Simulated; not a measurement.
# Pa (I4/mmm, 1 atom in the cell): phonon inputs changed

Wanted: the effect of changed and faulty phonon settings on Pa (I4/mmm, 1 atom in the cell).

Calculated with an electronic-structure code; DFT PBEsol, scalar-relativistic, plane waves, PAW.

### Step 1. Starting point

It takes space group I4/mmm (No. 139, tetragonal). Conventional cell: a = 3.950 Å, b = 3.950 Å, c = 3.197 Å, α = 90.00°, β = 90.00°, γ = 90.00°. Pa has 10 Pa at 3.20 to 3.22 Å nearest.

Structure file:

```cif
data_structure
_symmetry_space_group_name_H-M 'I4/mmm'
_symmetry_Int_Tables_number 139
_cell_length_a 3.9499
_cell_length_b 3.9499
_cell_length_c 3.1972
_cell_angle_alpha 90.000
_cell_angle_beta 90.000
_cell_angle_gamma 90.000
_cell_volume 49.88
loop_
_atom_site_label
_atom_site_type_symbol
_atom_site_symmetry_multiplicity
_atom_site_Wyckoff_symbol
_atom_site_fract_x
_atom_site_fract_y
_atom_site_fract_z
_atom_site_occupancy
Pa1 Pa 2 a 0.00000 0.00000 0.00000 1
```

### Step 2. The dispersion

The volume is held at that of the database entry; atoms and shape were relaxed in runs that are not shown. Stability and thermal properties need the whole zone. Linear response on a 4×4×4 q mesh gives force constants as far as a supercell of that size would.

input.yaml

```yaml
crystal:
  lattice:
    - [-1.974970937, 1.974970937, 1.5986182309]
    - [1.974970937, -1.974970937, 1.5986182309]
    - [1.974970937, 1.974970937, -1.5986182309]
  atoms:
    - { symbol: Pa, position: [0.0, 0.0, 0.0] }
kpoints:
  mp_grid: { grid: [16, 16, 16] }
hamiltonian:
  xc: pbesol
scf:
  occupations: { method: methfessel_paxton, width: 0.2 }
output:
  eigenvalues: true
phonons:
  method: dfpt
  qmesh: [4, 4, 4]
  temperatures: { t_max: 400, t_step: 50 }
  qpath:
    path:
      - [[0.0, 0.0, 0.0], [0.0, 0.0, 0.5], [-0.5, 0.5, 0.5], [0.0, 0.0, 0.0], [0.41379782, 0.41379782, -0.41379782]]
      - [[-0.41379782, 0.58620218, 0.41379782], [-0.5, 0.5, 0.5]]
      - [[0.0, 0.0, 0.5], [0.25, 0.25, 0.25], [0.0, 0.5, 0.0], [0.0, 0.0, 0.0]]
    npoints: 10
```

Launch:

```
$ dft run input.yaml --threads 8 --pin off --max-ram 16384MiB --backend cpu --events-out ev --progress --plain --runs-dir out
```

Numbers of over 12 decimals in the logs are rounded to 6 here.

The program printed:

```text
band count auto-derived: 16 (N_el = 13.0; filled up to band 7; 11 by the electrons, moments and atoms)
Engine: dft, x86_64-unknown-linux-gnu
Pseudopotentials: kind: paw
Pseudopotential: Pa, paw, valence charge 13, recommended cutoff 420 eV (normal), Pa.paw
Functional definition: PBEsol
  exchange = pbesol_x
  correlation = pbesol_c
Crystal: 1 atoms, lattice volume = 24.942 Å³
Basis set: ecut = 420 eV, 513 PW (Γ), exchange–correlation on 48×48×48 points (8 copies of the dense FFT grid, shifted against one another)
Bands: 16, of which v1, the nominal top of the filled ones, is band 7 counted from 1 (6 counted from 0)
Symmetry: 16 space group operations
k-points: 349 of 4096
Non-local potential: Pa, projectors of the file, l = 0: 3, l = 1: 2, l = 2: 2, l = 3: 3
PAW form: soft (Blöchl's): semilocal exchange-correlation on the pseudo side does not see the compensation charge
PAW frozen core: Pa, regenerated for the run's functional, and the local potential with it (the file was generated under x = pbe(κ = 0.804, μ = 0.219515), c = pbe(β = 0.066725))
PAW one-centre angular grid: Pa, 590 points (default); XC on 64 Gauss nodes
Initial density: superposition of atomic densities (neutral atoms: chi_scale 0, normalization atom), corrected by the library's trained network
Initial wavefunctions: pseudopotential atomic-orbital guess
Functional: x = pbesol(κ = 0.804, μ = 0.123457), c = pbesol(β = 0.046)
SCF iter   1: F=—  HF=-13466.855722 eV  |F-HF|=—  |Δ(HF+E_count)|=         —  Δρ=1.13e-2  dr2=1.21e-2  ethr=1.77e-3  ⟨swp⟩=5.3  Hψ=29694  notcnv=0
preconditioner: auto → none  [metal: Δε(μ)=0.013 eV  Ē_g=13.465 eV  σ=0.200 eV  W_gap=0.06  n_scr=4 (ndim 8)  ℏωp=24.7 eV  f_vac=0.000  D(μ)=2.50/eV (n_scr^D=34)  sad-step TF]
SCF iter   2: F=—  HF=-13466.857177 eV  |F-HF|=—  |Δ(HF+E_count)|=   1.46e-3  S|Δr|=    0.00e0  Δρ=6.78e-3  dr2=5.32e-3  ethr=9.32e-5  ⟨swp⟩=1.0  Hψ=8378  notcnv=0
SCF iter   3: F=—  HF=-13466.857417 eV  |F-HF|=—  |Δ(HF+E_count)|=   2.40e-4  S|Δr|=    0.00e0  Δρ=5.20e-4  dr2=8.15e-5  ethr=4.09e-5  ⟨swp⟩=1.7  Hψ=5755  notcnv=0
SCF iter   4: F=—  HF=-13466.857386 eV  |F-HF|=—  |Δ(HF+E_count)|=   3.15e-5  S|Δr|=    0.00e0  Δρ=2.23e-4  dr2=1.20e-5  ethr=6.27e-7  ⟨swp⟩=2.5  Hψ=7199  notcnv=0
SCF iter   5: F=—  HF=-13466.857381 eV  |F-HF|=—  |Δ(HF+E_count)|=   4.77e-6  S|Δr|=    0.00e0  Δρ=2.56e-5  dr2=1.50e-7  ethr=9.26e-8  ⟨swp⟩=2.3  Hψ=7098  notcnv=0
SCF iter   6: F=—  HF=-13466.857382 eV  |F-HF|=—  |Δ(HF+E_count)|=   7.45e-7  S|Δr|=    0.00e0  Δρ=3.90e-6  dr2=1.88e-9  ethr=1.15e-9  ⟨swp⟩=2.4  Hψ=7473  notcnv=0
SCF iter   7: F=—  HF=-13466.857382 eV  |F-HF|=—  |Δ(HF+E_count)|=   1.26e-9  S|Δr|=    0.00e0  Δρ=9.43e-7  dr2=1.61e-10  ethr=1.44e-11  ⟨swp⟩=2.5  Hψ=7329  notcnv=0
SCF iter   8: F=-13466.857382 eV  HF=-13466.857382 eV  |F-HF|=5.46e-12  |Δ(HF+E_count)|=  2.00e-11  S|Δr|=    0.00e0  Δρ=1.43e-7  dr2=1.78e-12  ethr=1.00e-12  ⟨swp⟩=7.3  Hψ=25875  notcnv=0
SCF 1 converged in 8 iterations: F = -13466.857382 eV  dr2 = 1.78e-12
  greatest PAW one-centre occupation: 0.985 electrons in one spin orbital (limit 2), on the Pa atom at site 0 (counted from 0), in its partial waves of l = 0
NSCF: frozen V_eff on 349 k-points
NSCF: frozen V_eff on 621 k-points
DFPT response loops at q = (0, 0, 0) (fractional): preconditioner auto → Kerker (q_TF=auto, 2.448 Å⁻¹) (partly filled bands, converged f_vac=0.000); β = 1.00, the filter's whole step (`scf.mixing.beta` (0.50) is not read by the response loops under this deck's `scf.mixing.preconditioner`; to damp them name `kerker` or `kerker_dos`, under which they read `scf.mixing.beta`, and type it under 1.00, their step now; both keys bind the ground state too); Broyden in place of MSR1
NSCF: frozen V_eff on 4352 k-points
DFPT response loops at q = (0, 0, 0.25) (fractional): mixed as the last ones told, above
NSCF: frozen V_eff on 2196 k-points
DFPT response loops at q = (0, 0, -0.5) (fractional): mixed as the last ones told, above
NSCF: frozen V_eff on 4352 k-points
DFPT response loops at q = (0, 0.25, 0) (fractional): mixed as the last ones told, above
NSCF: frozen V_eff on 8192 k-points
DFPT response loops at q = (0, 0.25, 0.25) (fractional): mixed as the last ones told, above
NSCF: frozen V_eff on 2196 k-points
DFPT response loops at q = (0, -0.5, 0) (fractional): mixed as the last ones told, above
NSCF: frozen V_eff on 8192 k-points
DFPT response loops at q = (0, -0.5, 0.25) (fractional): mixed as the last ones told, above
NSCF: frozen V_eff on 2096 k-points
DFPT response loops at q = (0.25, 0.25, 0.25) (fractional): mixed as the last ones told, above
NSCF: frozen V_eff on 2320 k-points
DFPT response loops at q = (0.25, 0.25, -0.25) (fractional): mixed as the last ones told, above
NSCF: frozen V_eff on 4352 k-points
DFPT response loops at q = (0.25, -0.5, -0.5) (fractional): mixed as the last ones told, above
NSCF: frozen V_eff on 2320 k-points
DFPT response loops at q = (0.25, -0.25, 0.25) (fractional): mixed as the last ones told, above
NSCF: frozen V_eff on 4352 k-points
DFPT response loops at q = (0.25, -0.25, -0.5) (fractional): mixed as the last ones told, above
NSCF: frozen V_eff on 1242 k-points
DFPT response loops at q = (-0.5, -0.5, -0.5) (fractional): mixed as the last ones told, above
SCF converged after 8 iterations
Stability not checked: this state was not tested for a lower state beside it, because cold or Methfessel-Paxton smearing, or corrected tetrahedra, fill the levels in a way that the test cannot read (fill_not_monotonic; see scf.lower_state_search)
Free energy (F): -13466.857382 eV
Harris-Foulkes:  -13466.857382 eV  (|F-HF|=5.46e-12)
Internal energy: -13466.857013 eV  (E = F + TS)
E sigma→0 (E₀):  -13466.857290 eV
Entropy (-TS):   -0.000368 eV (-0.368 meV/atom)
Fermi energy:    19.924579 eV
--- Per-component energies (eV) ---
  E_band       = 60.306300
  E_kinetic    = 251.418958
  E_local      = -287.286811  (includes V_loc(G=0)·N_el)
  E_nonlocal   = 191.706136
  E_hartree    = 93.515271
  E_xc         = -235.226657
  E_vxc        = -180.535110  (∫ρ·V_xc dr)
  E_paw        = -12280.553538  (= ΣΔE_a)
  E_vpaw       = -102.027437  (= ΣTr[D̂ρ^β])
  E_aug_tail   = 0.000004  (compensation charges beyond the density's cutoff)
  E_ewald      = -1200.588139
  E_core_change = 0.157762  (= ΣΔE_core)
  E_smearing   = -0.000368  (= −TS)
  E_closure    = -0.000000  (closes the sum)
  Σ components = -13466.857382   (vs F -13466.857382, Δ=0.00e0)
--- Band table (eV; the first three rows and the last of 349) ---
  k-point 0: bands = [... 3 lower, 3.8972, 15.2879, 19.5690, 19.5690, 19.6474, 20.5848, 21.7434, 21.7434, ... 5 higher]
  k-point 1: bands = [... 3 lower, 3.8649, 15.5148, 19.3727, 19.5625, 19.9033, 20.5999, 21.7335, 21.7397, ... 5 higher]
  k-point 2: bands = [... 3 lower, 3.7738, 16.0739, 19.2575, 19.5445, 20.2220, 20.6451, 21.7356, 21.7649, ... 5 higher]
  k-point 348: bands = [... 3 lower, 2.2703, 15.9067, 16.6576, 20.4627, 21.0357, 21.0357, 21.3562, 22.1469, ... 5 higher]
--- Phonons (Γ-DFPT): 2 representative perturbations + reference (Σ response iterations 4) ---
  ASR residual: 5.600e-5 → 0.000e0 eV/Å²; symmetrization residual: 3.579e-13 eV/Å²
  ASR residual per site (eV/Å²): 5.60e-5
  Γ frequencies (cm⁻¹): 0.00 0.00 0.00
--- Phonons (arbitrary-q DFPT): 13 irreducible q on the 4×4×4 mesh ---
  q = [0.0000, 0.0000, 0.0000] (star 1, of the zone-centre solve; hermiticity 2.37e-9, symmetrization 5.60e-9): -0.00 -0.00 0.00
  q = [0.0000, 0.0000, 0.2500] (star 4, 2 solved perturbations in 3336 linear systems a pass and spin channel, the states on 2176 of 4096 k-point pairs; hermiticity 8.37e-14, symmetrization 2.74e-13): 15.87 51.54 74.99
  q = [0.0000, 0.0000, -0.5000] (star 2, 2 solved perturbations in 1719 linear systems a pass and spin channel, the states on 1098 of 4096 k-point pairs; hermiticity 4.23e-14, symmetrization 1.47e-13): 5.66 67.61 92.87
  q = [0.0000, 0.2500, 0.0000] (star 8, 3 solved perturbations on 2176 of 4096 k-point pairs; hermiticity 7.74e-7, symmetrization 5.14e-14): 52.36 59.02 90.68
  q = [0.0000, 0.2500, 0.2500] (star 16, 3 solved perturbations on 4096 of 4096 k-point pairs: no pair is spared here; hermiticity 1.73e-6, symmetrization 3.01e-16): 57.39 85.96 100.02
  q = [0.0000, -0.5000, 0.0000] (star 4, 3 solved perturbations on 1098 of 4096 k-point pairs; hermiticity 4.26e-7, symmetrization 6.14e-14): 60.10 66.47 119.22
  q = [0.0000, -0.5000, 0.2500] (star 8, 2 solved perturbations in 6272 linear systems a pass and spin channel, the states on 4096 of 4096 k-point pairs; hermiticity 5.73e-8, symmetrization 9.18e-15): 67.91 87.94 113.73
  q = [0.2500, 0.2500, 0.2500] (star 2, 2 solved perturbations in 1637 linear systems a pass and spin channel, the states on 1048 of 4096 k-point pairs; hermiticity 3.59e-14, symmetrization 5.22e-14): 83.41 83.41 117.42
  q = [0.2500, 0.2500, -0.2500] (star 2, 2 solved perturbations in 1808 linear systems a pass and spin channel, the states on 1160 of 4096 k-point pairs; hermiticity 2.03e-14, symmetrization 3.56e-14): 87.23 87.23 109.02
  q = [0.2500, -0.5000, -0.5000] (star 8, 3 solved perturbations on 2176 of 4096 k-point pairs; hermiticity 1.09e-7, symmetrization 5.39e-14): 82.80 88.72 108.21
  q = [0.2500, -0.2500, 0.2500] (star 4, 3 solved perturbations on 1160 of 4096 k-point pairs; hermiticity 9.14e-14, symmetrization 6.96e-14): 58.47 72.43 85.14
  q = [0.2500, -0.2500, -0.5000] (star 4, 2 solved perturbations in 3336 linear systems a pass and spin channel, the states on 2176 of 4096 k-point pairs; hermiticity 2.11e-14, symmetrization 5.24e-14): 71.56 80.01 80.61
  q = [-0.5000, -0.5000, -0.5000] (star 1, 2 solved perturbations in 970 linear systems a pass and spin channel, the states on 621 of 4096 k-point pairs; hermiticity 1.61e-14, symmetrization 8.30e-14): 81.90 85.07 85.07
  sum rule: each row above includes the acoustic sum rule's correction from the zone centre's row sums; it moved no ω² by more than (0.26 cm⁻¹)²
  mesh force constants: q→R imaginary residual 0.00e0; ASR residual 5.600e-5 → 0.000e0 eV/Å²; symmetrization residual 1.776e-15 eV/Å²
  interpolated dispersion: 83 rows × 3 modes
  density of states and harmonic sums: on the 28×28×24 q-mesh, interpolated from the force constants of a 4×4×4 supercell (no non-analytic term)
  largest difference from the sums on the solved wave vectors: F 1.49e-3 eV, S 7.75e-6 and C_V 4.03e-6 eV/K
  zero-point energy: 0.014622 eV/cell   skipped modes (ω ≤ 0): 3   left out of the sums: 5.31e-5 of the cell's modes: C_V's classical limit lies that fraction below 3 k_B per atom; for a crystal, a wire or a layer, F and S can be off by more, and a phonons.interpolated_qmesh denser along its periods is the remedy for the sampling
```

Elapsed: 1.7 min, on 8 threads of Intel Xeon 6975P-C (Granite Rapids), shared host; peak memory 4.1 GiB.

This step gave:

* volume per atom: 24.94 Å³
* gap on the k-mesh: 0 eV
* sum-rule residual before enforcement: 5.60e-5 eV/Å²
* lowest frequency on the path: 0 cm⁻¹
* highest frequency on the path or at a solved wavevector: 119.2 cm⁻¹
* mean frequency: 78.6 cm⁻¹
* Debye temperature (second moment): 151 K
* logarithmic mean frequency: 74.9 cm⁻¹
* lowest mode on the q mesh (acoustic modes at Γ apart): 5.66 cm⁻¹
* zero-point energy per atom: 14.62 meV
* heat capacity at 300 K: 24.63 J/(mol atoms K)
* vibrational entropy at 300 K: 50.62 J/(mol atoms K)

Frequencies (cm⁻¹) solved at each irreducible wavevector; negative means imaginary. Frequencies by wavevector, by row:

| q in reciprocal lattice units | star | mode 1 | mode 2 | mode 3 |
| --- | --- | --- | --- | --- |
| 0 0 0 | 1 | 0 | 0 | 0 |
| 0 0 0.25 | 4 | 15.9 | 51.5 | 75 |
| 0 0 -0.5 | 2 | 5.7 | 67.6 | 92.9 |
| 0 0.25 0 | 8 | 52.4 | 59 | 90.7 |
| 0 0.25 0.25 | 16 | 57.4 | 86 | 100 |
| 0 -0.5 0 | 4 | 60.1 | 66.5 | 119.2 |
| 0 -0.5 0.25 | 8 | 67.9 | 87.9 | 113.7 |
| 0.25 0.25 0.25 | 2 | 83.4 | 83.4 | 117.4 |
| 0.25 0.25 -0.25 | 2 | 87.2 | 87.2 | 109 |
| 0.25 -0.5 -0.5 | 8 | 82.8 | 88.7 | 108.2 |
| 0.25 -0.25 0.25 | 4 | 58.5 | 72.4 | 85.1 |
| 0.25 -0.25 -0.5 | 4 | 71.6 | 80 | 80.6 |
| -0.5 -0.5 -0.5 | 1 | 81.9 | 85.1 | 85.1 |

Symmetry leaves 13 wavevectors to solve. The lowest mode among them, the acoustic zeros apart, lies at q = (0, 0, -0.5) and is real, 5.7 cm⁻¹.

### Step 3. Test: a key typed from memory

The change under test: a key typed from memory. Against the base run the input also has no q mesh and a cap on SCF iterations.

input.yaml, the sections that differ from step 2:

```yaml
scf:
  occupations: { method: methfessel_paxton, width: 0.2 }
  max_iter: 90
phonons:
  method: dfpt
  eigenvector: [2, 2, 2]
# crystal, kpoints, hamiltonian, output: as in step 2
```

The program printed:

```text
Error: YAML parse error: error: line 19 column 3: unknown field `eigenvector`, expected one of method, supercell, amplitude, qpath, qmesh, interpolated_qmesh, qpoints, eigenvectors, temperatures, dr2_threshold, exx_dynamical_matrix_threshold, symmetry_images, mixed_precision, dielectric, raman, dynamical_quadrupoles, non_analytic_term, field_mesh, carrier_screening, isolated, response_accuracy, lo_to_directions, rigi [...]
  --> <input>:19:3
   |
17 | phonons:
18 |   method: dfpt
19 |   eigenvector: [2, 2, 2]
   |   ^ unknown field `eigenvector`, expected one of method, supercell, amplitude, qpath, qmesh, interpolated_qmesh, qpoints, eigenvectors, temperatures, dr2_threshold, exx_dynamical_matrix_threshold, symmetry_images, mixed_precision, dielectric, raman, dynamical_quadrupoles, non_analytic_term, field_mesh, carrier_screening, isolated, response_accuracy, lo_to_directions, rigid_motions, displaced_sites, displacement_patterns, masses, electron_phonon_deformation_potentials, third_order, lattice_thermal_conductivity, electrical_resistivity, superconductivity, electron_phonon_force_constants, electron_occupations, carrier_mobility, self_consistent, thermal_expansion, commensurate_couplings
```

The job ended after 0.02 s (8 threads; peak memory 0.03 GiB).

The program refused the input before any cycle.

The program's message: “Error: YAML parse error: error: line 19 column 3: unknown field `eigenvector`, expected one of method, supercell, amplitude, qpath, qmesh, interpolated_qmesh, qpoints, eigenvectors, temperatures, dr2_ …”

A key was misspelt on purpose.

(Part 1 of 2 ends here.)

[Logs are printed without paths, hosts, clocks, repeated set-up lines and the standing remarks that a program may print on its own settings, such as how far it seeks lower states.]

[Hosts, paths, dates, database ids (printed as entryN), source tags and the programs' standing remarks are cut or masked in the printed files.]
